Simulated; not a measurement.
**The (100) face of wurtzite ZnO (20-atom slab): surface electronic structure**

Wanted: the bands by layer, the work function or ionisation potential, and valence spectra of the (100) face of wurtzite ZnO (20-atom slab).

What experiments report for this system:
- Work function, pristine mixed-terminated surface: 4.5 eV (laser photoelectron spectroscopy, secondary electron cutoff; hydrothermal single crystal, sputtered and annealed in UHV; Freshly annealed surface; illumination lowers the work function by a few 10 meV). “Local Aspects of Hydrogen-Induced Metallization of the ZnO(10\mathbf\overline10) Surface”, 2015, arxiv:1502.04869.
- Band energy, valence band maximum against Fermi level, without pump: -3.2 eV (photoelectron spectroscopy; n-type single crystal, Ar sputtered and annealed in ultrahigh vacuum; 100 K; referenced to the Fermi level of an n-doped sample, so it depends on doping and surface band bending; not the band gap). “Ultrafast generation and decay of a surface metal”, 2021, pmc:7881126.

Program: an electronic-structure code. Level of theory: DFT, PBEsol, plane-wave PAW, scalar-relativistic; PAW set soft_1. Results are calculated unless marked as measured.

**1. Starting point**

The cell holds 20 atoms: 10 Zn and 10 O. Its edges and angles: a = 3.249 Å, b = 5.206 Å, c = 26.194 Å, α = 90.0°, β = 90.0°, γ = 90.0°. It derives from ZnO. How the cell was made: stoichiometric; both faces alike; atoms in the cell: 20. Regions: L1, 2 atoms (1 Zn and 1 O); L2, 2 atoms (1 Zn and 1 O); L3, 2 atoms (1 Zn and 1 O); mid, 4 atoms (2 Zn and 2 O); rest, 10 atoms (5 Zn and 5 O). Vacuum lies along c.

**2. Relaxing the atoms**

Levels and vacuum steps follow bond lengths, so the atoms are relaxed first. 8 atoms are held to stand for the bulk.

input.yaml

```yaml
crystal:
  lattice:
    - [3.249308, 0.0, 0.0]
    - [0.0, 5.205709, 0.0]
    - [0.0, 0.0, 26.1939275151]
  atoms:
    - { symbol: Zn, position: [0.25, 0.0, 0.732762489] }
    - { symbol: O, position: [0.25, 0.62099, 0.732762489] }
    - { symbol: Zn, position: [0.75, 0.5, 0.696952875] }
    - { symbol: O, position: [0.75, 0.12099, 0.696952875] }
    - { symbol: O, position: [0.75, 0.62099, 0.625333648] }
    - { symbol: Zn, position: [0.75, 0.0, 0.625333648] }
    - { symbol: Zn, position: [0.25, 0.5, 0.589524034] }
    - { symbol: O, position: [0.25, 0.12099, 0.589524034] }
    - { symbol: Zn, position: [0.25, 0.0, 0.517904807] }
    - { symbol: O, position: [0.25, 0.62099, 0.517904807] }
    - { symbol: Zn, position: [0.75, 0.5, 0.482095193] }
    - { symbol: O, position: [0.75, 0.12099, 0.482095193] }
    - { symbol: Zn, position: [0.75, 0.0, 0.410475966] }
    - { symbol: O, position: [0.75, 0.62099, 0.410475966] }
    - { symbol: Zn, position: [0.25, 0.5, 0.374666352] }
    - { symbol: O, position: [0.25, 0.12099, 0.374666352] }
    - { symbol: O, position: [0.25, 0.62099, 0.303047125] }
    - { symbol: Zn, position: [0.25, 0.0, 0.303047125] }
    - { symbol: Zn, position: [0.75, 0.5, 0.267237511] }
    - { symbol: O, position: [0.75, 0.12099, 0.267237511] }
kpoints:
  mp_grid: { grid: [6, 4, 1] }
scf:
  occupations: { method: fermi_dirac, width: 0.02 }
  n_extra_bands: 16
hamiltonian:
  xc: pbesol
  pseudopotentials: { kind: paw, paw: { folder: soft_1 }, xc_functional: pbe }
output:
  forces: true
  write_potential: true
  volumetric_format: []
relax:
  f_tol: 0.03
  max_steps: 45
  constraints: [{ sites: [6, 7, 8, 9, 10, 11, 12, 13] }]
```

Started as:

```sh
$ dft run input.yaml --threads 4 --pin off --max-ram 11264MiB --backend cpu --events-out ev --progress --plain --runs-dir out
```

Numbers of over 12 decimals in the logs are rounded to 6 here.

What it wrote:

```text
scf.n_extra_bands = 16 over 90 filled bands (N_el = 180.0): the run solves 106 bands
Engine: dft, x86_64-unknown-linux-gnu
Pseudopotentials: kind: paw
Pseudopotential: Zn, paw, valence charge 12, recommended cutoff 420 eV (normal), soft_1/Zn.paw
Pseudopotential: O, paw, valence charge 6, recommended cutoff 420 eV (normal), soft_1/O.paw
Functional definition: PBEsol
  exchange = pbesol_x
  correlation = pbesol_c
Crystal: 20 atoms, lattice volume = 443.069 Å³
Basis set: ecut = 420 eV, 8705 PW (Γ), exchange–correlation on 48×72×360 points (8 copies of the dense FFT grid, shifted against one another)
Bands: 106, of which v1, the nominal top of the filled ones, is band 90 counted from 1 (89 counted from 0)
Symmetry: 4 space group operations
Space group: Pmn21 (ITA 31), of the structure as read, at distance tolerance 7.6e-5 Å
k-points: 12 of 24 (time reversal used)
Non-local potential: Zn, projectors of the file, l = 0: 2, l = 1: 2, l = 2: 3, l = 3: 1
Non-local potential: O, projectors of the file, l = 0: 2, l = 1: 2, l = 2: 1
PAW form: soft (Blöchl's): semilocal exchange-correlation on the pseudo side does not see the compensation charge
PAW frozen core: Zn, regenerated for the run's functional, and the local potential with it (the file was generated under x = pbe(κ = 0.804, μ = 0.219515), c = pbe(β = 0.066725))
PAW frozen core: O, regenerated for the run's functional, and the local potential with it (the file was generated under x = pbe(κ = 0.804, μ = 0.219515), c = pbe(β = 0.066725))
PAW one-centre angular grid: Zn, 590 points (default); XC on 64 Gauss nodes
PAW one-centre angular grid: O, 110 points (default); XC on 64 Gauss nodes
Initial density: superposition of atomic densities (neutral atoms: chi_scale 0, normalization atom)
Initial wavefunctions: pseudopotential atomic-orbital guess
Functional: x = pbesol(κ = 0.804, μ = 0.123457), c = pbesol(β = 0.046)
SCF iter   1: F=—  HF=-38433.864127 eV  |F-HF|=—  |Δ(HF+E_count)|=         —  Δρ=1.04e-1  dr2=5.63e1  ethr=3.10e-3  ⟨swp⟩=7.8  Hψ=6018  notcnv=0  defer=3
preconditioner: auto → Resta (q_TF=auto, 2.348 Å⁻¹)  ε∞=5.2  [insulator: Δε(μ)=1.660 eV  Ē_g=11.496 eV  σ=0.020 eV  W_gap=1.00  n_scr=94 (ndim 8)  ℏωp=23.7 eV  f_vac=0.433  D(μ)=0.00/eV (n_scr^D=0)  ε∞_Penn≈5.2  vacuum switching on, ρ_ref=9.6e-3 e/Å³]
SCF iter   2: F=—  HF=-38419.394685 eV  |F-HF|=—  |Δ(HF+E_count)|=    1.45e1  Δρ=4.41e-2  dr2=3.47e0  ethr=3.10e-3  ⟨swp⟩=4.0  Hψ=2919  notcnv=0  defer=131
SCF iter   3: F=—  HF=-38418.657257 eV  |F-HF|=—  |Δ(HF+E_count)|=   7.37e-1  Δρ=1.85e-2  dr2=1.15e0  ethr=1.93e-3  ⟨swp⟩=2.7  Hψ=2539  notcnv=0  defer=130
SCF iter   4: F=—  HF=-38418.570241 eV  |F-HF|=—  |Δ(HF+E_count)|=   8.70e-2  Δρ=1.42e-2  dr2=5.07e-1  ethr=6.40e-4  ⟨swp⟩=2.9  Hψ=2213  notcnv=0  defer=130
SCF iter   5: F=—  HF=-38418.402581 eV  |F-HF|=—  |Δ(HF+E_count)|=   1.68e-1  Δρ=2.60e-3  dr2=2.13e-2  ethr=2.82e-4  ⟨swp⟩=2.0  Hψ=2484  notcnv=0  defer=132
SCF iter   6: F=—  HF=-38418.410784 eV  |F-HF|=—  |Δ(HF+E_count)|=   8.20e-3  Δρ=1.31e-3  dr2=6.88e-3  ethr=1.18e-5  ⟨swp⟩=2.2  Hψ=2164  notcnv=0  defer=132
SCF iter   7: F=—  HF=-38418.410062 eV  |F-HF|=—  |Δ(HF+E_count)|=   7.22e-4  Δρ=4.17e-4  dr2=1.09e-3  ethr=3.82e-6  ⟨swp⟩=2.0  Hψ=2289  notcnv=0  defer=132
SCF iter   8: F=—  HF=-38418.410267 eV  |F-HF|=—  |Δ(HF+E_count)|=   2.05e-4  Δρ=3.45e-4  dr2=3.70e-4  ethr=6.07e-7  ⟨swp⟩=2.0  Hψ=2126  notcnv=0  defer=132
SCF iter   9: F=—  HF=-38418.410320 eV  |F-HF|=—  |Δ(HF+E_count)|=   5.26e-5  Δρ=2.14e-4  dr2=1.69e-4  ethr=2.05e-7  ⟨swp⟩=2.0  Hψ=2163  notcnv=0  defer=132
SCF iter  10: F=-38418.410295 eV  HF=-38418.410292 eV  |F-HF|=2.75e-6  |Δ(HF+E_count)|=   2.77e-5  Δρ=2.43e-5  dr2=3.50e-6  ethr=1.25e-8  ⟨swp⟩=10.0  Hψ=12225  notcnv=0
SCF 1 converged in 10 iterations: F = -38418.410295 eV  dr2 = 3.50e-6
  greatest PAW one-centre occupation: 0.989 electrons in one spin orbital (limit 2), on the Zn atom at site 0 (counted from 0), in its partial waves of l = 2
relax step   1: F+E_penalty+E_count = -38418.41029493 eV  Δ(F+E_penalty+E_count) = +0.000e0 eV  max|allowed force component| = 1.362e0 eV/Å  Δτ_max = 0.0000 Å  (10 SCF iters, dr2 threshold 2.25e-5 eV, accepted)
Initial density: handed on by an earlier stage of this run
Initial wavefunctions: those handed on with the density
iter 1 solved again at ethr=4.48e-5 eV; its pass at ethr=3.10e-3 eV (dr2=8.06e-2 eV) is discarded
SCF iter   1: F=—  HF=-38418.904085 eV  |F-HF|=—  |Δ(HF+E_count)|=         —  Δρ=4.84e-3  dr2=7.73e-2  ethr=4.48e-5  ⟨swp⟩=2.2  Hψ=5857  notcnv=0  defer=129
preconditioner: auto → Resta (q_TF=auto, 2.348 Å⁻¹)  ε∞=5.3  [insulator: Δε(μ)=0.644 eV  Ē_g=11.398 eV  σ=0.020 eV  W_gap=1.00  n_scr=94 (ndim 8)  ℏωp=23.7 eV  f_vac=0.452  D(μ)=0.00/eV (n_scr^D=0)  ε∞_Penn≈5.3  vacuum switching on, ρ_ref=9.4e-3 e/Å³]
SCF iter   2: F=—  HF=-38418.895772 eV  |F-HF|=—  |Δ(HF+E_count)|=   8.31e-3  Δρ=2.59e-3  dr2=2.92e-2  ethr=4.30e-5  ⟨swp⟩=3.2  Hψ=1668  notcnv=0  defer=129
SCF iter   3: F=—  HF=-38418.892679 eV  |F-HF|=—  |Δ(HF+E_count)|=   3.09e-3  Δρ=1.38e-3  dr2=7.10e-3  ethr=1.62e-5  ⟨swp⟩=2.2  Hψ=2291  notcnv=0  defer=129
SCF iter   4: F=—  HF=-38418.891614 eV  |F-HF|=—  |Δ(HF+E_count)|=   1.07e-3  Δρ=3.39e-4  dr2=8.46e-4  ethr=3.94e-6  ⟨swp⟩=2.0  Hψ=2323  notcnv=0  defer=129
SCF iter   5: F=—  HF=-38418.891892 eV  |F-HF|=—  |Δ(HF+E_count)|=   2.78e-4  Δρ=2.44e-4  dr2=2.56e-4  ethr=4.70e-7  ⟨swp⟩=2.0  Hψ=2232  notcnv=0  defer=129
SCF iter   6: F=-38418.891900 eV  HF=-38418.891887 eV  |F-HF|=1.28e-5  |Δ(HF+E_count)|=   4.81e-6  Δρ=7.11e-5  dr2=2.87e-5  ethr=5.56e-8  ⟨swp⟩=10.5  Hψ=12726  notcnv=0
SCF 2 converged in 6 iterations: F = -38418.891900 eV  dr2 = 2.87e-5
  greatest PAW one-centre occupation: 0.989 electrons in one spin orbital (limit 2), on the Zn atom at site 18 (counted from 0), in its partial waves of l = 2
relax step   2: F+E_penalty+E_count = -38418.89189989 eV  Δ(F+E_penalty+E_count) = -4.816e-1 eV  max|allowed force component| = 8.603e-1 eV/Å  Δτ_max = 0.1810 Å  (6 SCF iters, dr2 threshold 1.00e-4 eV, accepted)
SCF iter   1: F=—  HF=-38419.163316 eV  |F-HF|=—  |Δ(HF+E_count)|=         —  Δρ=6.34e-3  dr2=1.04e-1  ethr=5.19e-4  ⟨swp⟩=6.2  Hψ=4820  notcnv=0  defer=80
preconditioner: auto → Resta (q_TF=auto, 2.348 Å⁻¹)  ε∞=5.2  [insulator: Δε(μ)=0.829 eV  Ē_g=11.567 eV  σ=0.020 eV  W_gap=1.00  n_scr=94 (ndim 8)  ℏωp=23.7 eV  f_vac=0.459  D(μ)=0.00/eV (n_scr^D=0)  ε∞_Penn≈5.2  vacuum switching on, ρ_ref=9.7e-3 e/Å³]
SCF iter   2: F=—  HF=-38419.156602 eV  |F-HF|=—  |Δ(HF+E_count)|=   6.71e-3  Δρ=2.92e-3  dr2=3.12e-2  ethr=5.79e-5  ⟨swp⟩=3.0  Hψ=2584  notcnv=0  defer=125
SCF iter   3: F=—  HF=-38419.154479 eV  |F-HF|=—  |Δ(HF+E_count)|=   2.12e-3  Δρ=1.53e-3  dr2=1.02e-2  ethr=1.73e-5  ⟨swp⟩=2.0  Hψ=2198  notcnv=0  defer=125
SCF iter   4: F=—  HF=-38419.154555 eV  |F-HF|=—  |Δ(HF+E_count)|=   7.61e-5  Δρ=5.50e-4  dr2=1.21e-3  ethr=5.69e-6  ⟨swp⟩=2.0  Hψ=2198  notcnv=0  defer=125
SCF iter   5: F=—  HF=-38419.154662 eV  |F-HF|=—  |Δ(HF+E_count)|=   1.07e-4  Δρ=3.13e-4  dr2=4.30e-4  ethr=6.70e-7  ⟨swp⟩=2.0  Hψ=2273  notcnv=0  defer=125
SCF iter   6: F=—  HF=-38419.154671 eV  |F-HF|=—  |Δ(HF+E_count)|=   9.14e-6  Δρ=1.25e-4  dr2=8.48e-5  ethr=2.39e-7  ⟨swp⟩=2.3  Hψ=2003  notcnv=0  defer=125
SCF iter   7: F=-38419.154672 eV  HF=-38419.154681 eV  |F-HF|=8.67e-6  |Δ(HF+E_count)|=   1.01e-5  Δρ=5.95e-5  dr2=1.67e-5  ethr=2.57e-8  ⟨swp⟩=12.0  Hψ=13642  notcnv=0
SCF 3 converged in 7 iterations: F = -38419.154672 eV  dr2 = 1.67e-5
relax step   3: F+E_penalty+E_count = -38419.15467230 eV  Δ(F+E_penalty+E_count) = -2.628e-1 eV  max|allowed force component| = 6.088e-1 eV/Å  Δτ_max = 0.1938 Å  (7 SCF iters, dr2 threshold 4.63e-5 eV, accepted)
SCF iter   1: F=—  HF=-38419.201557 eV  |F-HF|=—  |Δ(HF+E_count)|=         —  Δρ=2.49e-3  dr2=2.41e-2  ethr=1.05e-4  ⟨swp⟩=5.6  Hψ=4136  notcnv=0  defer=119
preconditioner: auto → Resta (q_TF=auto, 2.348 Å⁻¹)  ε∞=5.2  [insulator: Δε(μ)=0.809 eV  Ē_g=11.599 eV  σ=0.020 eV  W_gap=1.00  n_scr=94 (ndim 8)  ℏωp=23.7 eV  f_vac=0.460  D(μ)=0.00/eV (n_scr^D=0)  ε∞_Penn≈5.2  vacuum switching on, ρ_ref=9.8e-3 e/Å³]
SCF iter   2: F=—  HF=-38419.196426 eV  |F-HF|=—  |Δ(HF+E_count)|=   5.13e-3  Δρ=1.34e-3  dr2=7.29e-3  ethr=1.34e-5  ⟨swp⟩=2.0  Hψ=1814  notcnv=0  defer=123
SCF iter   3: F=—  HF=-38419.195169 eV  |F-HF|=—  |Δ(HF+E_count)|=   1.26e-3  Δρ=5.92e-4  dr2=1.15e-3  ethr=4.05e-6  ⟨swp⟩=2.0  Hψ=2202  notcnv=0  defer=123
SCF iter   4: F=—  HF=-38419.194772 eV  |F-HF|=—  |Δ(HF+E_count)|=   3.96e-4  Δρ=2.06e-4  dr2=2.17e-4  ethr=6.41e-7  ⟨swp⟩=2.0  Hψ=2117  notcnv=0  defer=123
SCF iter   5: F=-38419.194785 eV  HF=-38419.194798 eV  |F-HF|=1.30e-5  |Δ(HF+E_count)|=   2.58e-5  Δρ=8.41e-5  dr2=3.33e-5  ethr=5.56e-8  ⟨swp⟩=11.0  Hψ=13302  notcnv=0
SCF 4 converged in 5 iterations: F = -38419.194785 eV  dr2 = 3.33e-5
  greatest PAW one-centre occupation: 0.988 electrons in one spin orbital (limit 2), on the Zn atom at site 0 (counted from 0), in its partial waves of l = 2
relax step   4: F+E_penalty+E_count = -38419.19478514 eV  Δ(F+E_penalty+E_count) = -4.011e-2 eV  max|allowed force component| = 9.498e-2 eV/Å  Δτ_max = 0.0616 Å  (5 SCF iters, dr2 threshold 1.00e-4 eV, accepted)
SCF iter   1: F=—  HF=-38419.196737 eV  |F-HF|=—  |Δ(HF+E_count)|=         —  Δρ=1.58e-3  dr2=7.07e-3  ethr=4.86e-5  ⟨swp⟩=5.8  Hψ=3465  notcnv=0  defer=123
preconditioner: auto → Resta (q_TF=auto, 2.348 Å⁻¹)  ε∞=5.2  [insulator: Δε(μ)=0.797 eV  Ē_g=11.607 eV  σ=0.020 eV  W_gap=1.00  n_scr=94 (ndim 8)  ℏωp=23.7 eV  f_vac=0.459  D(μ)=0.00/eV (n_scr^D=0)  ε∞_Penn≈5.2  vacuum switching on, ρ_ref=9.8e-3 e/Å³]
SCF iter   2: F=—  HF=-38419.195304 eV  |F-HF|=—  |Δ(HF+E_count)|=   1.43e-3  Δρ=8.85e-4  dr2=2.16e-3  ethr=3.93e-6  ⟨swp⟩=2.0  Hψ=2292  notcnv=0  defer=123
SCF iter   3: F=—  HF=-38419.195067 eV  |F-HF|=—  |Δ(HF+E_count)|=   2.37e-4  Δρ=5.73e-4  dr2=1.38e-3  ethr=1.20e-6  ⟨swp⟩=2.1  Hψ=2229  notcnv=0  defer=123
SCF iter   4: F=—  HF=-38419.194802 eV  |F-HF|=—  |Δ(HF+E_count)|=   2.65e-4  Δρ=8.36e-5  dr2=2.79e-5  ethr=7.65e-7  ⟨swp⟩=2.0  Hψ=2133  notcnv=0  defer=123
SCF iter   5: F=—  HF=-38419.194891 eV  |F-HF|=—  |Δ(HF+E_count)|=   8.89e-5  Δρ=3.51e-5  dr2=3.85e-6  ethr=1.55e-8  ⟨swp⟩=2.0  Hψ=2229  notcnv=0  defer=123
SCF iter   6: F=—  HF=-38419.194891 eV  |F-HF|=—  |Δ(HF+E_count)|=   4.26e-7  Δρ=1.30e-5  dr2=5.19e-7  ethr=2.14e-9  ⟨swp⟩=2.0  Hψ=2229  notcnv=0  defer=123
SCF iter   7: F=-38419.194891 eV  HF=-38419.194891 eV  |F-HF|=6.66e-9  |Δ(HF+E_count)|=   2.16e-8  Δρ=3.59e-6  dr2=5.14e-8  ethr=5.56e-11  ⟨swp⟩=10.0  Hψ=10178  notcnv=0
SCF 5 converged in 7 iterations: F = -38419.194891 eV  dr2 = 5.14e-8
relax step   5: F+E_penalty+E_count = -38419.19489054 eV  Δ(F+E_penalty+E_count) = -1.054e-4 eV  max|allowed force component| = 1.156e-1 eV/Å  Δτ_max = 0.0392 Å  (7 SCF iters, accepted)
SCF iter   1: F=—  HF=-38419.199254 eV  |F-HF|=—  |Δ(HF+E_count)|=         —  Δρ=8.51e-4  dr2=2.99e-3  ethr=1.01e-5  ⟨swp⟩=4.2  Hψ=3296  notcnv=0  defer=123
preconditioner: auto → Resta (q_TF=auto, 2.348 Å⁻¹)  ε∞=5.2  [insulator: Δε(μ)=0.820 eV  Ē_g=11.612 eV  σ=0.020 eV  W_gap=1.00  n_scr=94 (ndim 8)  ℏωp=23.7 eV  f_vac=0.460  D(μ)=0.00/eV (n_scr^D=0)  ε∞_Penn≈5.2  vacuum switching on, ρ_ref=9.8e-3 e/Å³]
SCF iter   2: F=—  HF=-38419.198617 eV  |F-HF|=—  |Δ(HF+E_count)|=   6.37e-4  Δρ=4.70e-4  dr2=8.09e-4  ethr=1.66e-6  ⟨swp⟩=2.2  Hψ=1967  notcnv=0  defer=123
SCF iter   3: F=—  HF=-38419.198482 eV  |F-HF|=—  |Δ(HF+E_count)|=   1.36e-4  Δρ=2.88e-4  dr2=3.97e-4  ethr=4.50e-7  ⟨swp⟩=2.0  Hψ=2143  notcnv=0  defer=123
SCF iter   4: F=—  HF=-38419.198406 eV  |F-HF|=—  |Δ(HF+E_count)|=   7.58e-5  Δρ=5.80e-5  dr2=1.94e-5  ethr=2.21e-7  ⟨swp⟩=2.0  Hψ=2133  notcnv=0  defer=123
SCF iter   5: F=—  HF=-38419.198466 eV  |F-HF|=—  |Δ(HF+E_count)|=   5.99e-5  Δρ=5.30e-5  dr2=9.52e-6  ethr=1.08e-8  ⟨swp⟩=2.0  Hψ=2229  notcnv=0  defer=123
SCF iter   6: F=—  HF=-38419.198464 eV  |F-HF|=—  |Δ(HF+E_count)|=   2.22e-6  Δρ=8.32e-6  dr2=2.98e-7  ethr=5.29e-9  ⟨swp⟩=2.0  Hψ=2229  notcnv=0  defer=123
SCF iter   7: F=—  HF=-38419.198464 eV  |F-HF|=—  |Δ(HF+E_count)|=   2.72e-7  Δρ=5.29e-6  dr2=1.10e-7  ethr=5.56e-11  ⟨swp⟩=10.4  Hψ=10653  notcnv=0
SCF iter   8: F=-38419.198464 eV  HF=-38419.198464 eV  |F-HF|=2.43e-8  |Δ(HF+E_count)|=   1.30e-8  Δρ=2.99e-6  dr2=3.27e-8  ethr=5.56e-11  ⟨swp⟩=9.2  Hψ=9748  notcnv=0
SCF 6 converged in 8 iterations: F = -38419.198464 eV  dr2 = 3.27e-8
relax step   6: F+E_penalty+E_count = -38419.19846379 eV  Δ(F+E_penalty+E_count) = -3.573e-3 eV  max|allowed force component| = 7.908e-3 eV/Å  Δτ_max = 0.0184 Å  (8 SCF iters, accepted)
NSCF: frozen V_eff on 12 k-points
the band table was solved once a step of the walk had ended and its energy, with any forces and stress, was formed, with the checks that follow a solve (6770 applications of the Hamiltonian). They found nothing against the state; the energy, forces and stress were not computed again (output.eigenvalues in the input reference)
WARN: The output density's exchange-correlation potential varies sharply where the density is thin. Do not read a vacuum level from v_tot or v_xc, or from such a field of the output density. On a cell that repeats whose density bears no net charge and no dipole along the vacuum's axis use v_es (v_loc + v_h of the components); under efield.dipole_correction with no amplitude use v_es + v_field, which holds any externa [...]
SCF converged after 8 iterations
Free energy (F): -38419.198464 eV
Harris-Foulkes:  -38419.198464 eV  (|F-HF|=2.43e-8)
Internal energy: -38419.198464 eV  (E = F + TS)
E sigma→0 (E₀):  -38419.198464 eV
Fermi energy:    1.609056 eV
--- Per-component energies (eV) ---
  E_band       = -803.998096
  E_kinetic    = 3148.032753
  E_local      = -196183.357389  (includes V_loc(G=0)·N_el)
  E_nonlocal   = 8784.954992
  E_hartree    = 94758.047696
  E_xc         = -1476.037516
  E_vxc        = -1409.772191  (∫ρ·V_xc dr)
  E_paw        = -20189.660880  (= ΣΔE_a)
  E_vpaw       = -4659.996715  (= ΣTr[D̂ρ^β])
  E_aug_tail   = 0.005559  (compensation charges beyond the density's cutoff)
  E_ewald      = 72730.489883
  E_core_change = 8.326438  (= ΣΔE_core)
  E_smearing   = -0.000000  (= −TS)
  E_closure    = -0.000000  (closes the sum)
  Σ components = -38419.198464   (vs F -38419.198464, Δ=0.00e0)
--- Forces (eV/Å), atoms counted from 1 ---
  atom   1  Zn    -0.00000000    -0.00218683    -0.00063956
  atom   2  O      0.00000000     0.00335575    -0.00167132
  atom   3  Zn     0.00000000    -0.00077683     0.00146741
  atom   4  O     -0.00000000    -0.00090884    -0.00790809
  atom   5  O      0.00000000     0.00103040     0.00427754
  atom   6  Zn     0.00000000    -0.00064210     0.00264847
  atom   7  Zn    -0.00000000     0.08555675     0.08741199
  atom   8  O     -0.00000000    -0.07964547    -0.11148269
  atom   9  Zn     0.00000000     0.04560811    -0.11870632
  atom  10  O      0.00000000    -0.05137740    -0.11283553
  atom  11  Zn     0.00000000     0.04560811     0.11870632
  atom  12  O      0.00000000    -0.05137740     0.11283553
  atom  13  Zn    -0.00000000     0.08555675    -0.08741199
  atom  14  O     -0.00000000    -0.07964547     0.11148269
  atom  15  Zn     0.00000000    -0.00064210    -0.00264847
  atom  16  O      0.00000000     0.00103040    -0.00427754
  atom  17  O     -0.00000000    -0.00090884     0.00790809
  atom  18  Zn     0.00000000    -0.00077683    -0.00146741
  atom  19  Zn    -0.00000000    -0.00218683     0.00063956
  atom  20  O      0.00000000     0.00335575     0.00167132
  max |Σ_I F_I| component: 2.71e-5 eV/Å
--- Band table (eV; the first three rows and the last of 12) ---
  k-point 0: bands = [... 86 lower, 0.8924, 0.9204, 1.1886, 1.2050, 2.0058, 2.7532, 3.6776, 4.6757, ... 12 higher]
  k-point 1: bands = [... 86 lower, 0.8466, 0.8474, 1.0321, 1.0537, 2.9697, 3.4635, 4.1470, 4.9278, ... 12 higher]
  k-point 2: bands = [... 86 lower, 0.8339, 0.8339, 0.8626, 0.8626, 4.3386, 4.3386, 4.8613, 4.8613, ... 12 higher]
  k-point 11: bands = [... 86 lower, -0.3062, -0.3062, 0.1901, 0.1901, 6.2098, 6.2098, 6.6861, 6.6861, ... 12 higher]
--- Relaxed structure (6 steps of the walk, 6 accepted, 0 SCFs on fresh bases) ---
  F+E_penalty+E_count = -38419.19846379 eV   max|allowed force component| = 7.908e-3 eV/Å
  atoms:
    - { symbol: Zn, position: [0.25, -0.042070, 0.717679] }
    - { symbol: O, position: [0.25, 0.609717, 0.730440] }
    - { symbol: Zn, position: [0.75, 0.496071, 0.699448] }
    - { symbol: O, position: [0.75, 0.117412, 0.695582] }
    - { symbol: O, position: [0.75, 0.616703, 0.624672] }
    - { symbol: Zn, position: [0.75, -0.00671087, 0.622446] }
    - { symbol: Zn, position: [0.25, 0.5, 0.589524034] }
    - { symbol: O, position: [0.25, 0.12099, 0.589524034] }
    - { symbol: Zn, position: [0.25, 0.0, 0.517904807] }
    - { symbol: O, position: [0.25, 0.62099, 0.517904807] }
    - { symbol: Zn, position: [0.75, 0.5, 0.482095193] }
    - { symbol: O, position: [0.75, 0.12099, 0.482095193] }
    - { symbol: Zn, position: [0.75, 0.0, 0.410475966] }
    - { symbol: O, position: [0.75, 0.62099, 0.410475966] }
    - { symbol: Zn, position: [0.25, 0.493289, 0.377554] }
    - { symbol: O, position: [0.25, 0.116703, 0.375328] }
    - { symbol: O, position: [0.25, 0.617412, 0.304418] }
    - { symbol: Zn, position: [0.25, -0.00392949, 0.300552] }
    - { symbol: Zn, position: [0.75, 0.457930, 0.282321] }
    - { symbol: O, position: [0.75, 0.109717, 0.269560] }
```

Elapsed: 49 s, on 4 threads of Intel Xeon 6975P-C (Granite Rapids), shared host; peak memory 1.4 GiB; 3.2 min of CPU time.

[end of part 1 of 3]

[Logs are printed without paths, hosts, clocks, repeated set-up lines and the standing remarks that a program may print on its own settings, such as how far it seeks lower states.]

[Hosts, paths, dates, database ids (printed as entryN), source tags and the programs' standing remarks are cut or masked in the printed files.]

[Maps of the electrostatic potential energy from the program leave out the sawtooth potential of an applied field or a dipole correction, so their vacuum need not be flat; work functions include it.]
